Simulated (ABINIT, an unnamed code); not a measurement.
## Tb: heat capacity C_V against temperature, fitted and tested on a withheld row

System: Tb, 2 Tb in the cell, space group P6_3/mmc. Cell as run: a = 3.619, b = 3.619, c = 5.682 Å, angles 90.0, 90.0, 120.0°, 2 atoms.

Method: DFT PBE, scalar-relativistic, plane waves, PseudoDojo norm-conserving, 4f in core pseudopotentials (ABINIT 10.8.3). Settings shared by all rows: cutoff 21 Ha, 12×12×6 k-mesh, nonlocal form Legendre, Gaussian occupations, smearing width 0.01 Ha, 3×3×2 q-mesh, DOS mesh 14×14×8. The files freeze the 4f shell of Tb into the core, so its moment is left out. The base run prints -0.62 GPa, mostly the error of a finite basis; the relaxation, with a smoothed and higher cutoff, had brought the cell to rest. λ is 1.0 by tetrahedra on the dense mesh and 0.79 by the unnamed code's sums without a broadening; neither is converged in the meshes. These are harmonic frequencies at zero temperature: anharmonic shifts and linewidths and thermal expansion are left out. Spin-orbit coupling is left out, which can matter for the heavy elements here. The 4f electrons are frozen in the core as for a trivalent ion, so their moments and any magnetic order are left out. The cutoff lies under the value recommended for these files.

Harmonic thermodynamic functions per atom, summed over the density of states scaled to three modes an atom; melting is ignored.

Results; the value marked ? is withheld:

```
temperature (K)  heat capacity C_V (J/mol-atom/K)
              0                              0.00
             50                             17.00
            100                             22.51
            200                                 ?
            300                             24.65
            400                             24.78
            500                             24.84
            600                             24.87
            700                             24.89
            800                             24.90
            900                             24.91
           1000                             24.92
```

Q: Fit the rows given and predict the heat capacity C_V at temperature = 200 K.

**Law.** At high temperature the harmonic heat capacity approaches 3R as C_V = 3R (1 − Θ²/20T² + b/T⁴), a parabola in 1/T², with Θ the second-moment Debye temperature. Only rows above 0.85 × 3R are used. In symbols, C_V = c0 + c1 w + c2 w², w = 10⁴/T², with heat capacity C_V in J/mol-atom/K.

**Fit.** Least squares on 9 rows gives c0 = 24.9443, c1 = -2.6644 and c2 = 0.23015.

```
temperature (K)         w  computed     fit  computed − fit
            100         1     22.51  22.510           0.000
            300   0.11111     24.65  24.651          -0.001
            400    0.0625     24.78  24.779           0.001
            500      0.04     24.84  24.838           0.002
            600  0.027778     24.87  24.870           0.000
            700  0.020408     24.89  24.890           0.000
            800  0.015625     24.90  24.903          -0.003
            900  0.012346     24.91  24.911          -0.001
           1000      0.01     24.92  24.918           0.002
```

The intercept, 24.94, stands against 3R = 24.94 J/(mol K). From the linear term, Θ = √(−20 × 10⁴ c1 / c0) = 146 K.

**Prediction.** At temperature = 200 K, w = 0.25, so the law predicts 24.293 J/mol-atom/K. The computed value is 24.30 J/mol-atom/K, within one unit of its last digit of the prediction. The row lies between fitted rows, so this is an interpolation. The miss is of the size of the rounding of the printed values.

Wall times in the study that this comes from, which may hold more runs than are used here (ABINIT, PBE, Tb, 2 atoms, k-mesh 12×12×6, cutoff 21 Ha), on shared hosts:

| run | q-mesh | hardware | wall time |
| --- | --- | --- | --- |
| single point | – | 16 MPI ranks of Arm Neoverse V2 | 6.9 s |
| phonons by linear response | 3×3×2 | 16 MPI ranks of Arm Neoverse V2 | 10 min |
| phonon density of states | 3×3×2 | 1 thread of Arm Neoverse V2 | 0.55 s |

Each time is that of one step. Some steps read the files of earlier runs, which need not all be listed here.

[Host names and launcher messages were left out of these logs when they were recorded.]

[Logs are printed without paths, hosts, clocks, repeated set-up lines and the standing remarks that a program may print on its own settings, such as how far it seeks lower states.]

[Hosts, paths, dates, database ids (printed as entryN), source tags and the programs' standing remarks are cut or masked in the printed files.]
